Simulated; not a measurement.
# Ga_N (0) in a 72-atom cell of GaN (P6_3mc), part 2 of 2

How does the lattice of GaN (P6_3mc) respond to Ga_N at charge 0, and which states lie at the filling edge? The model is a cell of 72 host atoms with 1 N taken out and 1 Ga put in.

Plane-wave PAW DFT, r2SCAN and PBEsol; relaxation and single points of a defect supercell.

So far: Starting point; Geometry, r2SCAN.

## 3. Single point

Level of this step: plane-wave PAW DFT, r2SCAN; single point of a neutral defect supercell on the structure relaxed with r2SCAN; PAW set soft_1.

Defect states can disperse in a cell of this size, so the energy is taken again at a 2×2×2 shifted mesh, on the relaxed structure. This run also reports how far each state near the gap is spread.

The sampling is now a 2×2×2 shifted mesh.

Input file q0.point/input.yaml:

```yaml
crystal:
  checkpoint: "../q0.relax.run"
  host: checkpoint
basis:
  ecutwfc: 500
  xc_grid: 2
hamiltonian:
  xc: r2scan
  pseudopotentials: { kind: paw, paw: { folder: soft_1 } }
kpoints:
  mp_grid: { grid: [2, 2, 2], shift: [0.5, 0.5, 0.5] }
scf:
  occupations: { method: fermi_dirac, width: 0.01 }
  max_iter: 80
output:
  forces: true
  eigenvalues: true
  charged_corrections:
    epsilon: [5.83, 5.83, 6.02]
    static_epsilon: [10.1, 10.1, 11.19]
    defect_position: [0.555556, 0.444444, 0.437947]
  eigenstates: { localisation: true }
  populations: true
  band_densities: [{ bands: [v1, v1] }, { bands: [c1, c1] }]
  write_density: true
  write_potential: true
  volumetric_format: npy
checkpoint:
  read: "../q0.relax.run"
  write: "../q0.point.run"
  compress: false
  write_wavefunctions: false
  write_every: 100000
```

Run with:

```
$ dft run input.yaml --threads 4 --pin off --max-ram 15073MiB --backend cpu --events-out ev --progress --plain --runs-dir out
```

Numbers of over 12 decimals in the logs are rounded to 6 here.

The log of the run:

```text
[...]
crystal.checkpoint: the structure is that of <dir>, a `relax` run, at its step 8: its result, under r2scan at a charge of 0 e; 72 atoms read, 0 with a starting moment; crystal.structure_sha256 for this input is
[...]
Crystal: 72 atoms, lattice volume = 818.845 Å³
Basis set: ecut = 500 eV, 20899 PW (Γ), exchange–correlation on 144×144×160 points (8 copies of the dense FFT grid, shifted against one another)
Bands: 400, of which v1, the nominal top of the filled ones, is band 328 counted from 1 (327 counted from 0)
Symmetry: 1 space group operations
[...]
k-points: 4 of 8 (time reversal used)
[...]
Stability of the state it starts from, as read at its close in the unpolarized treatment: not read negative (Ritz values of 1 − χ₀K, real part plus size of imaginary part, from 1.0 to 1.2, by its mixing steps under no symmetry)
[...]
SCF iter   8: F=-153747.791615 eV  HF=-153747.791615 eV  |F-HF|=3.03e-9  |Δ(HF+E_count)|=   5.45e-8  Δρ=2.68e-6  dr2=4.11e-8  dr2_τ=3.73e-9  ethr=1.52e-11  ⟨swp⟩=7.0  Hψ=9354  notcnv=0
SCF 1 converged in 8 iterations: F = -153747.791615 eV  dr2 = 4.11e-8
[...]
SCF converged after 8 iterations
Free energy (F): -153747.791615 eV
[...]
Internal energy: -153747.790829 eV  (E = F + TS)
E sigma→0 (E₀):  -153747.791222 eV
Entropy (-TS):   -0.000786 eV (-0.011 meV/atom)
Fermi energy:    11.487374 eV
[...]
--- Forces (eV/Å), atoms counted from 1 ---
  atom   1  Ga    -0.02019925    -0.02411554    -0.00080110
  atom   2  Ga     0.00081016    -0.00766816    -0.00554581
  [... 23 atoms left out ...]
  atom  26  Ga     0.01650804     0.00231406    -0.01338373
  atom  27  N      0.04169283    -0.03253758    -0.01565906
  [... 5 atoms left out ...]
  atom  33  Ga    -0.01832403     0.00387284    -0.03390285
  atom  34  Ga    -0.01103254     0.01493573    -0.01071881
  atom  35  Ga     0.05660755    -0.02321872     0.03663006
  atom  36  N      0.00545773    -0.00714478    -0.00767542
  atom  37  Ga     0.00141987    -0.00196044     0.00732541
  [... 5 atoms left out ...]
  atom  43  N     -0.00403489    -0.01391564     0.00528046
  [... 14 atoms left out ...]
  atom  58  Ga    -0.01583050    -0.03700436    -0.01921624
  atom  59  N      0.03835531    -0.00503182     0.00645008
  [... 13 atoms left out ...]
  max |Σ_I F_I| component: 7.10e-3 eV/Å
--- Band table (eV) ---
[...]
[... further k-points left out ...]
--- Löwdin populations: 72 sites ---
  site symbol       q [e]
     0     Ga     12.1284
     1     Ga     12.1295
  [... 23 atoms left out ...]
    25     Ga     12.3452
    26      N      5.7930
  [... 5 atoms left out ...]
    32     Ga     12.3491
    33     Ga     12.3030
    34     Ga     13.3334
    35      N      5.7967
    36     Ga     12.1268
  [... 5 atoms left out ...]
    42      N      5.7944
  [... 14 atoms left out ...]
    57     Ga     12.3504
    58      N      5.7938
  [... 13 atoms left out ...]
  spilling = 0.001722 (of n_electrons = 656.000000)
--- Band densities, each state counted as filled ---
  window                                       electrons  max residual (eV)  cut levels
  bands: [v1, v1]                               2.000000             3.0e-9           0
  bands: [c1, c1]                               2.000000             1.8e-4           0
```

The job ended after 2.9 min (4 threads of Arm Neoverse V2, shared host; peak memory 7.2 GiB).

Reading the cycles: dr2 is the Hartree energy of the density residual (eV), the measure of convergence; HF is the Harris–Foulkes estimate of the energy, which meets the free energy F at convergence.

Under r2SCAN at a 2×2×2 shifted mesh the largest force component on this structure is 0.06 eV/Å.

From eigenstates.tsv, first k-point; energies on the run's zero. The participation number counts the atoms that a state is spread over, of 72; bands count from 0.

```
spin  band  energy (eV)  occupation  participation  largest share on  share
both   322        8.964        2.00           41.5               N44   0.04
both   323        9.014        2.00           40.0               N63   0.05
both   324        9.197        2.00           43.3               N20   0.04
both   325        9.255        2.00           41.7               N52   0.04
both   326       10.852        2.00            9.0              Ga35   0.28
both   327       11.003        2.00            9.5              Ga35   0.27
both   328       11.624        0.00            8.2              Ga35   0.30
both   329       13.567        0.00           68.5               N19   0.02
both   330       14.278        0.00           54.6              Ga26   0.04
both   331       14.301        0.00           56.9              Ga34   0.04
both   332       14.533        0.00           67.3              Ga58   0.03
```

Under r2SCAN at the first k-point of a 2×2×2 shifted mesh, the highest filled state is spread over 10 of 72 atoms, and the lowest empty one, 0.62 eV above it, is spread over 8 of 72 atoms.

Löwdin populations of the atoms near the centre, and their excess over far atoms of the same element, which can also hold differences between inequivalent host sites (the log counts sites from 0):

```
atom  distance from the centre (Å)  electrons  excess
Ga35                          0.12     13.333   1.185
Ga26                          2.18     12.345   0.196
Ga58                          2.18     12.350   0.202
Ga34                          2.24     12.303   0.154
Ga33                          2.32     12.349   0.200
 N27                          3.17      5.793  -0.029
 N59                          3.18      5.794  -0.028
Ga37                          3.18     12.127  -0.022
```

Smooth density of the highest filled band in the ac plane at fractional y = 0.444, through the centre, with atoms of Ga and N within 0.45 Å of it.

Ten steps, logarithmic in the rise over the least value, from '_' (0.00 Å⁻³) to '@' (0.11 Å⁻³), each cell a mean:
```
________..::--::____________________________::--==::__
__________::----..__________________________::====::__
________..::::..____________________________..----::..
________________________________________________....__
________________________________________......__..____
__________....__..__________..::________........::..__
____________..______......__..::____....____......____
____________________......________..::::..____________
____________________......::::::..____....____________
__________________..--==++++++++==--::..______________
......____________--++**######****++++==--..________..
::::::::::..::--..--++##%%%%%%########**==..::--..::--
==----==++++**##==::++##%%######++####**==::**##++**++
==::--==**####%%==..==**##**@@@@**####**==::##%%**##++
::::::--==----==--..--++******####%%##++--::==++--====
..........____......::==**##%%%%@@%%##++--......__....
____________________..--++##%%%%%%%%**==::____________
__________....________..--++********==..________..____
____________..______......::++##**--....::..__________
____________________..::..__--**++..::--::____________
________________________..::--==--::::..______________
__________________________..::::::..__________________
______________________________________________________
________......________________________________......__
```
Columns run along a (9.5 Å), rows up along c (10.4 Å). Atoms in or near the plane, at fractional coordinates: Ga at (0.23, 0.25), N at (0.22, 0.44), Ga at (0.22, 0.76), N at (0.22, 0.94), Ga at (0.56, 0.21), Ga at (0.55, 0.43), Ga at (0.56, 0.74), N at (0.56, 0.93), Ga at (0.89, 0.25), N at (0.89, 0.44), Ga at (0.89, 0.75), N at (0.89, 0.94).

Smooth density of the lowest empty band in the ac plane at fractional y = 0.444, through the centre, with atoms of Ga and N within 0.45 Å of it.

Ten steps, logarithmic in the rise over the least value, from '0' (0.00 Å⁻³) to '9' (0.14 Å⁻³), each cell a mean:
```
000002431000000000000000110
000012321000000110000012210
000012100000000000000002210
000011000000000000000000000
000000000000000000000000000
000000000000001100000000100
000000000000000100110000100
000000000000000000111000000
000000000000001222100000000
000000000122202455542000000
222210110345423678765201001
334432442367753789986234323
444566885378864789986378665
444578995378989988875379786
433454563368998546653256455
222220121257898632331011022
110000000135678752000000011
000000100001355443000000100
000000000133114542000000000
000000000023312430000000000
000000000001110111000000000
000000001110000110000000000
000000000111000000000000000
000001210010000000000000000
```
Columns run along a (9.5 Å), rows up along c (10.4 Å). Atoms in or near the plane, at fractional coordinates: Ga at (0.23, 0.25), N at (0.22, 0.44), Ga at (0.22, 0.76), N at (0.22, 0.94), Ga at (0.56, 0.21), Ga at (0.55, 0.43), Ga at (0.56, 0.74), N at (0.56, 0.93), Ga at (0.89, 0.25), N at (0.89, 0.44), Ga at (0.89, 0.75), N at (0.89, 0.94).

Electrostatic potential energy in the ac plane at fractional y = 0.444, through the centre, with atoms of Ga and N within 0.45 Å of it. With pseudopotentials it is smooth inside the atoms' cores, unlike the true potential.

Ten even steps from '_' (-27 eV) to '@' (44 eV), each cell a mean:
```
========--____..==========--____..==========--____..==
++++++++::____..==++====++--______==++====++--______==
++++++++==::::--++++++++++==::..--++++++++++==::..::++
++++++++========++++++++++========++++++++++========++
++++++====####++==++++++====++**====++++++====++**++==
==++++==**@@@@##====++++==++@@@@##====++++==++@@@@%%==
==++++==++%%%%**==++++++==++%%@@##====++++====%%@@##==
++++++++==========++++++++====++====++++++++==========
++++++++++++==++++++++++++++======++++++++++++====++++
++++++++++++++++++++++++++++++++++++++++++++++++++++++
======++++++++++++======++++++++++++++++++++++++++++++
==--====++======++======++==========++====++++======++
========--____..==++++======##%%++====++++++--____..==
++++++++::____..==++++++==**@@@@%%====++++++::______==
++++++++==::..--++++++++====##%%**==++++++++==::..--++
++++++++========++++++++++========++++++++++========++
++++++====++**++==++++++++==========++++++====++**++==
==++++==++@@@@%%====++++++==++##**====++++==++@@@@%%==
==++++====%%@@##====++++====%%@@@@++==++++====%%@@##==
++++++++==========++++++====**%%##====++++++==========
++++++++++====++++++++++++==========++++++++++====++++
++++++++++++++++++++++++++++++==++++++++++++++++++++++
======++++++++++++======++++++++++++++====++++++++++++
==--====++======++==--====++====++++========++======++
```
Columns run along a (9.5 Å; values clipped at the 3rd and 97th percentile), rows up along c (10.4 Å). Atoms in or near the plane, at fractional coordinates: Ga at (0.23, 0.25), N at (0.22, 0.44), Ga at (0.22, 0.76), N at (0.22, 0.94), Ga at (0.56, 0.21), Ga at (0.55, 0.43), Ga at (0.56, 0.74), N at (0.56, 0.93), Ga at (0.89, 0.25), N at (0.89, 0.44), Ga at (0.89, 0.75), N at (0.89, 0.94).

## 4. Single point, PBEsol

PBEsol on the same structure is run to see how far the result rests on the functional, though not on the errors that semilocal functionals share.

Input file q0.pbesol/input.yaml:

```yaml
crystal:
  checkpoint: "../q0.relax.run"
  host: checkpoint
basis:
  ecutwfc: 420
  xc_grid: 2
hamiltonian:
  xc: pbesol
  pseudopotentials: { kind: paw, paw: { folder: soft_1 }, xc_functional: pbe }
kpoints:
  mp_grid: { grid: [2, 2, 2], shift: [0.5, 0.5, 0.5] }
scf:
  occupations: { method: fermi_dirac, width: 0.01 }
  max_iter: 80
output:
  forces: true
  eigenvalues: true
  charged_corrections:
    epsilon: [5.83, 5.83, 6.02]
    static_epsilon: [10.1, 10.1, 11.19]
    defect_position: [0.555556, 0.444444, 0.437947]
checkpoint:
  write: "../q0.pbesol.run"
  compress: false
  write_wavefunctions: false
  write_every: 100000
```

The log of the run:

```text
[...]
Crystal: 72 atoms, lattice volume = 818.845 Å³
Basis set: ecut = 420 eV, 15995 PW (Γ), exchange–correlation on 128×128×144 points (8 copies of the dense FFT grid, shifted against one another)
Bands: 400, of which v1, the nominal top of the filled ones, is band 328 counted from 1 (327 counted from 0)
Symmetry: 1 space group operations
[...]
k-points: 4 of 8 (time reversal used)
[...]
SCF iter   1: F=—  HF=-151802.240172 eV  |F-HF|=—  |Δ(HF+E_count)|=         —  Δρ=1.01e-1  dr2=7.82e1  ethr=3.10e-3  ⟨swp⟩=6.0  Hψ=5436  notcnv=0
[...]
SCF iter   5: F=—  HF=-151780.136406 eV  |F-HF|=—  |Δ(HF+E_count)|=   9.32e-2  Δρ=1.88e-3  dr2=2.69e-2  ethr=3.42e-5  ⟨swp⟩=2.8  Hψ=2582  notcnv=0  defer=184
[...]
E sigma→0 (E₀):  -151780.139203 eV
Entropy (-TS):   -0.009028 eV (-0.125 meV/atom)
Fermi energy:    11.425109 eV
[...]
--- Forces (eV/Å), atoms counted from 1 ---
  atom   1  Ga    -0.02000774     0.00294075    -0.07761302
  atom   2  Ga    -0.07928770     0.07972489     0.03107295
  [... 23 atoms left out ...]
  atom  26  Ga     0.29297870    -0.09869243     0.18404257
  atom  27  N      0.00515788    -0.02270708    -0.04481937
  [... 5 atoms left out ...]
  atom  33  Ga    -0.11060731     0.06105287    -0.08144375
  atom  34  Ga    -0.03183827     0.02873590    -0.15379813
  atom  35  Ga    -0.05950747     0.03815343    -0.04278230
  atom  36  N     -0.02477466     0.00939407    -0.11100208
  atom  37  Ga    -0.00223108    -0.00217347    -0.04204689
  [... 5 atoms left out ...]
  atom  43  N      0.02042284     0.06023993    -0.00592052
  [... 14 atoms left out ...]
  atom  58  Ga     0.21935599    -0.21800884     0.17878912
  atom  59  N      0.00644738     0.02132724    -0.02338179
  [... 13 atoms left out ...]
  max |Σ_I F_I| component: 2.30e-5 eV/Å
--- Band table (eV) ---
[...]
[... further k-points left out ...]
[key lines of the parts left out:]
SCF converged after 13 iterations
Free energy (F): -151780.143717 eV
```

Wall time 2.2 min (4 threads); peak memory 5.7 GiB; 8.6 min of CPU time.

Under PBEsol at a 2×2×2 shifted mesh the largest force component on this structure is 0.29 eV/Å, so it isn't at rest in these settings. Filled and empty levels lie 0.01 eV apart.

From the caveats of place-levels on the r2SCAN run of this state at a 2×2×2 shifted mesh, each cut to its opening words:

- charge 0: its displacements don't fall off away from the defect: farther atoms stand 0.036 Å off the host's places

## 5. Results

```yaml
charge: 0
total_moment: none, the run has no spin polarisation
energy_over_the_lowest_state_of_this_charge_uncorrected: 0.28 eV
energy_gained_in_the_first_finished_relaxation_of_this_state_as_set_up: 6.66 eV, from the randomly displaced start
largest_displacement_from_the_ideal_sites_r2scan: 0.39 Å
neighbours_of_ga35_r2scan: Ga 2.21, Ga 2.23, Ga 2.24, Ga 2.26, N 3.09, N 3.17, N 3.18, N 3.20, N 3.20 Å
move_of_ga35_off_its_site: 0.12 Å
highest_filled_state_at_the_first_k_point: spread over 10 of 72 atoms
lowest_empty_state_at_the_first_k_point: 0.62 eV above it, spread over 8 of 72 atoms
```

**Reading.** At charge 0 the cell relaxes by 6.66 eV from its start (a figure that depends in part on that start) in its first finished relaxation; after the last one (r2SCAN) atoms stand up to 0.39 Å from the ideal sites; at the first k-point the highest filled state is spread over 10 of 72 atoms and the lowest empty one lies 0.62 eV above it. place-levels (r2SCAN) holds charge 0 at 2 μB (lowest) and 0 μB (0.28 eV over the lowest), and puts (+1/0) at 1.37 eV and (0/−1) at 2.18 eV above the valence top, with a gap of 2.35 eV. Another run of this charge, with another spin or start, lies 0.28 eV lower under r2SCAN at a 2×2×2 shifted mesh, so this is not the ground state. The energy fell by 6.660 eV from the randomly displaced start; against the sites as typed, Ga33 ends farthest off, by 0.39 Å. Limits: r2SCAN makes the gap too small and tends to spread out bound carriers.

[Logs are printed without paths, hosts, clocks, repeated set-up lines and the standing remarks that a program may print on its own settings, such as how far it seeks lower states.]

[Hosts, paths, dates, database ids (printed as entryN), source tags and the programs' standing remarks are cut or masked in the printed files.]

[A defect's name tells the site on which it was built; relaxed atoms can leave that site.]

[For some hosts the program warned that the k-mesh of the response run may be too coarse for force constants and the static dielectric constant; such warnings are not shown here.]
